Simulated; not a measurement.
## LiF (Griceite, Fm-3m): energy less the reference against volume, fitted and tested on a withheld row

System: LiF (Griceite, Fm-3m), 1 Li and 1 F in the cell. From the study “LiF (Griceite, Fm-3m): zone-centre modes under pressure”.

Method: DFT LDA, scalar-relativistic, plane waves, PAW; PAW set soft_1. Settings shared by all rows: cutoff 420 eV. The PAW files were made for PBE; the program adapts parts of them to the functional of the run, but their partial waves stay those of PBE, an approximation that was not tested in this session. Only the zone centre was solved, so an instability at another wavevector cannot show here.

Each row is one cell with its response, relaxed at fixed volume as far as symmetry leaves anything free; energies are extrapolated to zero smearing, and E0 is that at rest; shape and atoms are relaxed in each cell where symmetry leaves them free.

Results; the value marked ? is withheld:

```
volume (Å³/atom)  energy less the reference (meV/atom)
          6.7107                                 24.30
          6.8598                                 14.97
          7.0089                                  8.14
          7.1581                                  3.47
          7.3072                                  0.85
          7.3818                                  0.22
          7.4563                                  0.00
          7.6054                                  0.76
          7.7546                                  2.97
          7.9037                                     ?
```

**Question.** Fit the rows given and predict the energy less the reference at volume = 7.9037 Å³/atom.

**Law.** Energy against volume follows the Birch–Murnaghan form, which is a polynomial in the Eulerian strain: third order, a cubic in t = (V/7.3818)^(−2/3) − 1. In symbols, E = c0 + c1 t + c2 t² + c3 t³, with energy less the reference in meV/atom.

**Fit.** Least squares on 9 rows gives c0 = 0.21253, c1 = 62.4433, c2 = 4597.31 and c3 = 721.338.

```
volume (Å³/atom)           t  computed     fit  computed − fit
          6.7107    0.065605     24.30  24.300           0.000
          6.8598    0.050108     14.97  14.975          -0.005
          7.0089    0.035162      8.14   8.123           0.017
          7.1581    0.020727      3.47   3.488          -0.018
          7.3072   0.0067945      0.85   0.849           0.001
          7.3818           0      0.22   0.213           0.007
          7.4563  -0.0066722      0.00   0.000           0.000
          7.6054   -0.019697      0.76   0.761          -0.001
          7.7546   -0.032312      2.97   2.970           0.000
```

The slope vanishes at t = -0.006802, so the minimum lies at V = 7.3818 × (1 + t)^(−3/2) = 7.458 Å³/atom. There B = V d²E/dV² = (4/9)(1 + t)² (d²E/dt²) / V = 86.3 GPa.

**Prediction.** At volume = 7.9037 Å³/atom, t = -0.044521, so the law predicts 6.481 meV/atom. The computed value is 6.54 meV/atom, 0.059 above the prediction. The row lies beyond the fitted rows, so this is an extrapolation. The miss is 6.7 times the rms residual of the fit, 0.009.

Wall times in the study that this comes from, which may hold more runs than are used here (LDA, LiF, 2 atoms, cutoff 420 eV), all on 4 threads of AMD EPYC 7B13 (Zen 3), shared host:

| run | k-mesh | runs | wall time |
| --- | --- | --- | --- |
| cell relaxation | 10×10×10 | 2 | 0.56 to 1.6 s each |
| cell relaxation | 12×12×12 | 1 | 0.95 s |
| DFPT phonons and Raman tensors | 12×12×12 | 1 | 30 s |
| SCF | 12×12×12 | 9 | 0.29 to 0.33 s each |
| DFPT phonons | 12×12×12 | 9 | 2.8 to 4.1 s each |

[Logs are printed without paths, hosts, clocks, repeated set-up lines and the standing remarks that a program may print on its own settings, such as how far it seeks lower states.]

[Hosts, paths, dates, database ids (printed as entryN), source tags and the programs' standing remarks are cut or masked in the printed files.]
